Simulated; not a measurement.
## Ge (Fd-3m, 2 atoms in the cell): phonons up a ladder of methods

Wanted: the same phonon run on Ge (Fd-3m, 2 atoms in the cell) at several levels of theory.

Calculated with an electronic-structure code; DFT PBEsol, scalar-relativistic, plane waves, PAW; PAW set soft_1, in the first sound run; inputs show where later runs differ.

Report form: the programs' logs are mostly left out.

**1. The starting structure**

It takes space group Fd-3m (No. 227, cubic). The conventional cell has a = 5.658 Å, b = 5.658 Å, c = 5.658 Å, α = 90.00°, β = 90.00°, γ = 90.00°. Ge has 4 Ge at 2.45 Å nearest.

**2. Bringing the structure to rest**

The cell and atoms are relaxed, since residual forces and stress would shift the frequencies.

File input.yaml:

```yaml
crystal:
  lattice:
    - [0.0, 2.82891, 2.82891]
    - [2.82891, 0.0, 2.82891]
    - [2.82891, 2.82891, 0.0]
  atoms:
    - { symbol: Ge, position: [0.0, 0.0, 0.0] }
    - { symbol: Ge, position: [0.25, 0.25, 0.25] }
kpoints:
  mp_grid: { grid: [14, 14, 14] }
hamiltonian:
  xc: pbesol
  pseudopotentials: { kind: paw, paw: { folder: soft_1 }, xc_functional: pbe }
scf:
  occupations: { method: gaussian, width: 0.1 }
output:
  forces: true
  stress: true
  eigenvalues: true
  write_density: true
  write_potential: true
  elf: true
  volumetric_format: npy
relax:
  adjacent_minimum: "off"
  f_tol: 0.005
  max_steps: 80
  cell: { stress_tol: 0.05 }
```

The run is started by

```bash
> dft run input.yaml --threads 4 --pin off --max-ram 16384MiB --backend cpu --events-out ev --progress --plain --runs-dir out
```

It took 5.6 s on 4 threads of Arm Neoverse V1, shared host; peak memory 0.46 GiB.

Relaxation path:

| step | energy less that of the first step (eV) | largest force component (eV/Å) | pressure (GPa) | volume (Å³) |
| --- | --- | --- | --- | --- |
| 1 | 0.0000 | 0.0000 | 0.65 | 45.28 |
| 2 | -0.0008 | 0.0000 | 0.12 | 45.63 |
| 3 | -0.0008 | 0.0000 | 0.00 | 45.71 |
| 4* | -0.0009 | 0.0000 | 0.00 | 45.71 |

Relaxation steps marked * repeat the geometry before them on a plane-wave basis chosen anew for their cell, so energy and pressure can jump there.

Forces are held to the 48 operations that the run works with; a distortion that breaks them can't arise in this run.

| conventional cell, symmetrised | before | after | change |
| --- | --- | --- | --- |
| a (Å) | 5.658 | 5.676 | +0.3 % |
| b (Å) | 5.658 | 5.676 | +0.3 % |
| c (Å) | 5.658 | 5.676 | +0.3 % |
| volume (Å³/atom) | 22.64 | 22.85 | +1.0 % |

The relaxed structure:

```xyz
2
Lattice="0.0000 2.8379 2.8379 2.8379 0.0000 2.8379 2.8379 2.8379 0.0000" Properties=species:S:1:pos:R:3 pbc="T T T"
Ge    0.0000    0.0000    0.0000
Ge    1.4189    1.4189    1.4189
```

Numbers from this step:

| Quantity | Value |
| --- | --- |
| pressure | 0.002852 GPa |
| volume per atom | 22.85 Å³ |
| gap on the k-mesh | 0 eV |

Valence density in the ac plane of a cell with a along [110], b along [-110] and c along [001] of the cube at fractional y = 0.000, with atoms of Ge within 0.2 Å of it. It is the smooth field of the valence electrons, not physical close to the nuclei.

Values in e/Å³, 8 rows by 16 columns, each cell a mean:
```
 0  0  0  0  0  0  0  0  0  0  0  0  0  0  0  0
 0  0  1 10 18  1  0  0  0  0  1 10 18  1  0  0
 0  0  1  6 10  1  0  0  0  0  1  6 10  1  0  0
18  1  0  0  0  0  1 10 18  1  0  0  0  0  1 10
10  1  0  0  0  0  0  6 10  1  0  0  0  0  0  6
 0  0  0  0  0  0  0  0  0  0  0  0  0  0  0  0
 0  0  0  0  0  0  0  0  0  0  0  0  0  0  0  0
 0  0  0  0  0  0  0  0  0  0  0  0  0  0  0  0
```
Columns run along a (8.0 Å), rows up along c (5.7 Å), edges of the conventional cell, whose origin can differ from the input's. Atoms in or near the plane, at fractional coordinates: Ge at (0.00, 0.50), Ge at (0.50, 0.50), Ge at (0.25, 0.75), Ge at (0.75, 0.75).

Electrostatic potential energy in the ac plane of a cell with a along [110], b along [-110] and c along [001] of the cube at fractional y = 0.000, with atoms of Ge within 0.2 Å of it. With pseudopotentials it is smooth inside the atoms' cores, unlike the true potential.

Ten even steps from '_' (-14 eV) to '@' (12 eV), each cell a mean:
```
@@@@@@%%######%%@@@@@@@@@@@@%%######%%@@@@@@
@@@@%%**::....==%%@@@@@@@@%%**::....==%%@@@@
@@@@##--________**%%@@@@@@##--________**%%@@
%%%%##..__....__++%%%%%%%%##..__....__++%%%%
++**##::________++##**++**##::________++##**
__..++++::__..==**--____..++++::__..==**--__
..__::####**####++____..__::####**####++____
..__..##%%@@@@%%==__....__..##%%@@@@%%==__..
____==%%@@@@@@%%**..______==%%@@@@@@%%**..__
::==##@@@@@@@@@@%%++::::==##@@@@@@@@@@%%++::
##%%@@@@@@@@@@@@@@%%%%##%%@@@@@@@@@@@@@@%%%%
@@@@@@@@@@@@@@@@@@@@@@@@@@@@@@@@@@@@@@@@@@@@
@@@@@@@@@@@@@@@@@@@@@@@@@@@@@@@@@@@@@@@@@@@@
@@@@@@@@@@@@@@@@@@@@@@@@@@@@@@@@@@@@@@@@@@@@
@@@@@@@@@@@@@@@@@@@@@@@@@@@@@@@@@@@@@@@@@@@@
```
Columns run along a (8.0 Å; values clipped at the 3rd and 97th percentile), rows up along c (5.7 Å), edges of the conventional cell, whose origin can differ from the input's. Atoms in or near the plane, at fractional coordinates: Ge at (0.00, 0.50), Ge at (0.50, 0.50), Ge at (0.25, 0.75), Ge at (0.75, 0.75).

ELF in the ac plane of a cell with a along [110], b along [-110] and c along [001] of the cube at fractional y = 0.000, with atoms of Ge within 0.2 Å of it. It is the smooth field of the valence electrons, not physical close to the nuclei.

Ten even steps from '0' (0.02) to '9' (0.73), each cell a mean:
```
0024566531000245665310
0135555542001355555420
2355423554223554235542
5676353477556763534775
6897423699768974236997
4699656897546996568975
3379867985233798679852
5367645664353676456643
3455312455334553124553
5553100245555531002455
6531000024565310000245
3210000002332100000023
0000000000000000000000
0000011000000000110000
0001343210000013432100
```
Columns run along a (8.0 Å), rows up along c (5.7 Å), edges of the conventional cell, whose origin can differ from the input's. Atoms in or near the plane, at fractional coordinates: Ge at (0.00, 0.50), Ge at (0.50, 0.50), Ge at (0.25, 0.75), Ge at (0.75, 0.75).

In this step the volume went from 22.64 to 22.85 Å³/atom.

**3. Tight relaxation**

Phonons need a cell at rest on their own settings, so the relaxation is repeated with tight tolerances on forces and stress on the k mesh and occupations of the first response run.

File input.yaml:

```yaml
crystal:
  lattice:
    - [0.0, 2.8378630022, 2.8378630022]
    - [2.8378630022, 0.0, 2.8378630022]
    - [2.8378630022, 2.8378630022, 0.0]
  atoms:
    - { symbol: Ge, position: [0.0, 0.0, 0.0] }
    - { symbol: Ge, position: [0.25, 0.25, 0.25] }
kpoints:
  mp_grid: { grid: [16, 16, 16] }
hamiltonian:
  xc: pbesol
  pseudopotentials: { kind: paw, paw: { folder: soft_1 }, xc_functional: pbe }
scf:
  occupations: { method: methfessel_paxton, width: 0.2 }
output:
  forces: true
  stress: true
  eigenvalues: true
relax:
  adjacent_minimum: "off"
  f_tol: 0.001
  max_steps: 60
  cell: { stress_tol: 0.01 }
```

Wall time 4.1 s (4 threads); peak memory 0.47 GiB.

Little changed from the start: no atom moved by 0.005 Å and no cell edge by 0.1 %.

This step gave:

* pressure: 0.002276 GPa

The forces vanish by symmetry and the pressure is 0.002 GPa, within the tolerances set. The cell now holds 22.85 Å³/atom.

**4. Phonons at this level, cutoff 420 eV, occupations Methfessel-Paxton**

Phonons at the base level, against which the other rungs are read.

Changes to input.yaml since step 3:

```diff
@@ -16,9 +16,4 @@
 output:
-  forces: true
-  stress: true
   eigenvalues: true
-relax:
-  adjacent_minimum: "off"
-  f_tol: 0.001
-  max_steps: 60
-  cell: { stress_tol: 0.01 }
+phonons:
+  method: dfpt
```

Elapsed: 16 s, on 4 threads; peak memory 1.2 GiB.

Numbers from this step:

* sum-rule residual before enforcement: 2.78e-5 eV/Å²
* point group: m-3m
* highest optical mode at the zone centre (no LO-TO term): 283.6 cm⁻¹
* lowest optical zone-centre mode: 283.6 cm⁻¹

Patterns of degenerate modes are one choice out of their space. Modes at Γ:

| mode | frequency (cm⁻¹) | symmetry |
| --- | --- | --- |
| 1 | 0.0 | acoustic |
| 2 | 0.0 | acoustic |
| 3 | 0.0 | acoustic |
| 4 | 283.6 | T2g |
| 5 | 283.6 | T2g |
| 6 | 283.6 | T2g |

Displacements in mode 6 (283.6 cm⁻¹), the largest set to 1:
```
Ge1  0.00  0.00 -1.00
Ge2  0.00  0.00  1.00
```

Acoustic zeros apart, the lowest mode solved is real, 284 cm⁻¹.

**5. Relaxation at the next level, cutoff 420 eV, level LDA, PAW; PAW set soft 1**

LDA is the simplest rung. It overbinds, so a smaller cell is to be expected. The cell is relaxed at this level first, starting from the base cell; the level goes from PBEsol, PAW; PAW set soft_1 to LDA, PAW; PAW set soft_1.

This step: DFT LDA, scalar-relativistic, plane waves, PAW; PAW set soft_1.

input.yaml, the sections that differ from step 4:

```yaml
hamiltonian:
  xc: lda
  pseudopotentials: { kind: paw, paw: { folder: soft_1 }, xc_functional: pbe }
output:
  forces: true
  stress: true
  eigenvalues: true
relax:
  adjacent_minimum: "off"
  f_tol: 0.001
  max_steps: 60
  cell: { stress_tol: 0.01 }
# crystal, kpoints, scf: as in step 4
# phonons: removed
```

It took 8.2 s on 4 threads; peak memory 0.47 GiB; 31 s of CPU time.

Step by step:

| step | energy less that of the first step (eV) | largest force component (eV/Å) | pressure (GPa) | volume (Å³) |
| --- | --- | --- | --- | --- |
| 1 | 0.0000 | 0.0000 | -1.92 | 45.71 |
| 2 | -0.0079 | 0.0000 | -0.37 | 44.65 |
| 3 | -0.0082 | 0.0000 | 0.02 | 44.40 |
| 4 | -0.0082 | 0.0000 | 0.00 | 44.42 |
| 5* | -0.0080 | 0.0000 | 0.00 | 44.42 |

Relaxation steps marked * repeat the geometry before them on a plane-wave basis chosen anew for their cell, so energy and pressure can jump there.

The run keeps the 48 symmetry operations that it works with, so distortions that break them were not tested.

| conventional cell, symmetrised | before | after | change |
| --- | --- | --- | --- |
| a (Å) | 5.676 | 5.622 | -1.0 % |
| b (Å) | 5.676 | 5.622 | -1.0 % |
| c (Å) | 5.676 | 5.622 | -1.0 % |
| volume (Å³/atom) | 22.85 | 22.21 | -2.8 % |

Final coordinates:

```xyz
2
Lattice="0.0000 2.8108 2.8108 2.8108 0.0000 2.8108 2.8108 2.8108 0.0000" Properties=species:S:1:pos:R:3 pbc="T T T"
Ge    0.0000    0.0000    0.0000
Ge    1.4054    1.4054    1.4054
```

This step gave:

| Item | Value |
| --- | --- |
| pressure | -0.001065 GPa |
| volume per atom | 22.21 Å³ |

The volume is 22.21 Å³/atom, -2.8 % against the base level.

The cell shrank by 2.8 % in volume.

**6. Phonons at this level, cutoff 420 eV, occupations Methfessel-Paxton (run 2)**

Phonons at this level's own cell.

input.yaml, the sections that differ from step 5:

```yaml
crystal:
  lattice:
    - [0.0, 2.8108419261, 2.8108419261]
    - [2.8108419261, 0.0, 2.8108419261]
    - [2.8108419261, 2.8108419261, 0.0]
  atoms:
    - { symbol: Ge, position: [0.0, 0.0, 0.0] }
    - { symbol: Ge, position: [0.25, 0.25, 0.25] }
output:
  eigenvalues: true
phonons:
  method: dfpt
# kpoints, hamiltonian, scf: as in step 5
# relax: removed
```

Wall time 16 s (4 threads); peak memory 1.1 GiB; 58 s of CPU time.

The highest optical mode at the zone centre (no LO-TO term) is 289.4 cm⁻¹, +5.8 cm⁻¹ against the base run, at a volume -2.8 % from the base.

**7. Relaxation at the next level, cutoff 420 eV, level PBE, PAW; PAW set soft 1**

PBE is the common GGA; it tends to give cells a little large. The cell is relaxed at this level first, starting from the base cell; the level goes from PBEsol, PAW; PAW set soft_1 to PBE, PAW; PAW set soft_1.

This step: DFT PBE, scalar-relativistic, plane waves, PAW; PAW set soft_1.

File input.yaml:

```yaml
crystal:
  lattice:
    - [0.0, 2.8378630022, 2.8378630022]
    - [2.8378630022, 0.0, 2.8378630022]
    - [2.8378630022, 2.8378630022, 0.0]
  atoms:
    - { symbol: Ge, position: [0.0, 0.0, 0.0] }
    - { symbol: Ge, position: [0.25, 0.25, 0.25] }
kpoints:
  mp_grid: { grid: [16, 16, 16] }
hamiltonian:
  xc: pbe
  pseudopotentials: { kind: paw, paw: { folder: soft_1 } }
scf:
  occupations: { method: methfessel_paxton, width: 0.2 }
output:
  forces: true
  stress: true
  eigenvalues: true
relax:
  adjacent_minimum: "off"
  f_tol: 0.001
  max_steps: 60
  cell: { stress_tol: 0.01 }
```

Elapsed: 9.1 s, on 4 threads; peak memory 0.52 GiB.

Relaxation path:

| step | energy less that of the first step (eV) | largest force component (eV/Å) | pressure (GPa) | volume (Å³) |
| --- | --- | --- | --- | --- |
| 1 | 0.0000 | 0.0000 | 2.96 | 45.71 |
| 2 | -0.0176 | 0.0000 | 0.55 | 47.38 |
| 3 | -0.0183 | 0.0000 | 0.04 | 47.78 |
| 4 | -0.0183 | 0.0000 | 0.00 | 47.82 |
| 5* | -0.0187 | 0.0000 | 0.01 | 47.82 |

Relaxation steps marked * repeat the geometry before them on a plane-wave basis chosen anew for their cell, so energy and pressure can jump there.

The run keeps the 48 symmetry operations that it works with, so distortions that break them were not tested.

| conventional cell, symmetrised | before | after | change |
| --- | --- | --- | --- |
| a (Å) | 5.676 | 5.762 | +1.5 % |
| b (Å) | 5.676 | 5.762 | +1.5 % |
| c (Å) | 5.676 | 5.762 | +1.5 % |
| volume (Å³/atom) | 22.85 | 23.91 | +4.6 % |

The relaxed structure:

```xyz
2
Lattice="0.0000 2.8808 2.8808 2.8808 0.0000 2.8808 2.8808 2.8808 0.0000" Properties=species:S:1:pos:R:3 pbc="T T T"
Ge    0.0000    0.0000    0.0000
Ge    1.4404    1.4404    1.4404
```

The volume is 23.91 Å³/atom, +4.6 % against the base level.

The cell grew by 4.6 % in volume.

**8. Phonons at this level, cutoff 420 eV, occupations Methfessel-Paxton (run 3)**

input.yaml, the sections that differ from step 7:

```yaml
crystal:
  lattice:
    - [0.0, 2.8807901744, 2.8807901744]
    - [2.8807901744, 0.0, 2.8807901744]
    - [2.8807901744, 2.8807901744, 0.0]
  atoms:
    - { symbol: Ge, position: [0.0, 0.0, 0.0] }
    - { symbol: Ge, position: [0.25, 0.25, 0.25] }
output:
  eigenvalues: true
phonons:
  method: dfpt
# kpoints, hamiltonian, scf: as in step 7
# relax: removed
```

The job ended after 17 s (4 threads; peak memory 1.2 GiB).

Patterns of degenerate modes are one choice out of their space. Modes at Γ:

| mode | frequency (cm⁻¹) | symmetry |
| --- | --- | --- |
| 1 | 0.0 | acoustic |
| 2 | 0.0 | acoustic |
| 3 | 0.0 | acoustic |
| 4 | 272.0 | T2g |
| 5 | 272.0 | T2g |
| 6 | 272.0 | T2g |

The highest optical mode at the zone centre (no LO-TO term) is 272.0 cm⁻¹, -11.6 cm⁻¹ against the base run, at a volume +4.6 % from the base.

**9. Relaxation at the next level, cutoff 420 eV, level PBE+D3(BJ), PAW; PAW set soft 1**

PBE is the common GGA; it tends to give cells a little large. A dispersion correction is added, which pulls weakly bound parts together and so changes the cell and the soft modes. The cell is relaxed at this level first, starting from the base cell; the level goes from PBEsol, PAW; PAW set soft_1 to PBE+D3(BJ), PAW; PAW set soft_1. More than one thing changes, so a shift can't be laid on one alone.

This step: DFT PBE+D3(BJ), scalar-relativistic, plane waves, PAW; PAW set soft_1.

File input.yaml:

```yaml
crystal:
  lattice:
    - [0.0, 2.8378630022, 2.8378630022]
    - [2.8378630022, 0.0, 2.8378630022]
    - [2.8378630022, 2.8378630022, 0.0]
  atoms:
    - { symbol: Ge, position: [0.0, 0.0, 0.0] }
    - { symbol: Ge, position: [0.25, 0.25, 0.25] }
kpoints:
  mp_grid: { grid: [16, 16, 16] }
hamiltonian:
  xc: pbe
  dispersion: d3bj
  pseudopotentials: { kind: paw, paw: { folder: soft_1 } }
scf:
  occupations: { method: methfessel_paxton, width: 0.2 }
output:
  forces: true
  stress: true
  eigenvalues: true
relax:
  adjacent_minimum: "off"
  f_tol: 0.001
  max_steps: 60
  cell: { stress_tol: 0.01 }
```

The job ended after 7.3 s (4 threads; peak memory 0.48 GiB; 27 s of CPU time).

Step by step:

| step | energy less that of the first step (eV) | largest force component (eV/Å) | pressure (GPa) | volume (Å³) |
| --- | --- | --- | --- | --- |
| 1 | 0.0000 | 0.0000 | 0.85 | 45.71 |
| 2 | -0.0014 | 0.0000 | 0.17 | 46.18 |
| 3 | -0.0014 | 0.0000 | 0.00 | 46.30 |
| 4* | -0.0016 | 0.0000 | 0.01 | 46.30 |

Relaxation steps marked * repeat the geometry before them on a plane-wave basis chosen anew for their cell, so energy and pressure can jump there.

Forces are held to the 48 operations that the run works with; a distortion that breaks them can't arise in this run.

| conventional cell, symmetrised | before | after | change |
| --- | --- | --- | --- |
| a (Å) | 5.676 | 5.700 | +0.4 % |
| b (Å) | 5.676 | 5.700 | +0.4 % |
| c (Å) | 5.676 | 5.700 | +0.4 % |
| volume (Å³/atom) | 22.85 | 23.15 | +1.3 % |

The relaxed structure:

```
Ge
1.0
     0.00000    2.85004    2.85004
     2.85004    0.00000    2.85004
     2.85004    2.85004    0.00000
Ge
2
Direct
  0.00000 0.00000 0.00000
  0.25000 0.25000 0.25000
```

The volume is 23.15 Å³/atom, +1.3 % against the base level.

[end of part 1 of 2]

[Logs are printed without paths, hosts, clocks, repeated set-up lines and the standing remarks that a program may print on its own settings, such as how far it seeks lower states.]

[Hosts, paths, dates, database ids (printed as entryN), source tags and the programs' standing remarks are cut or masked in the printed files.]
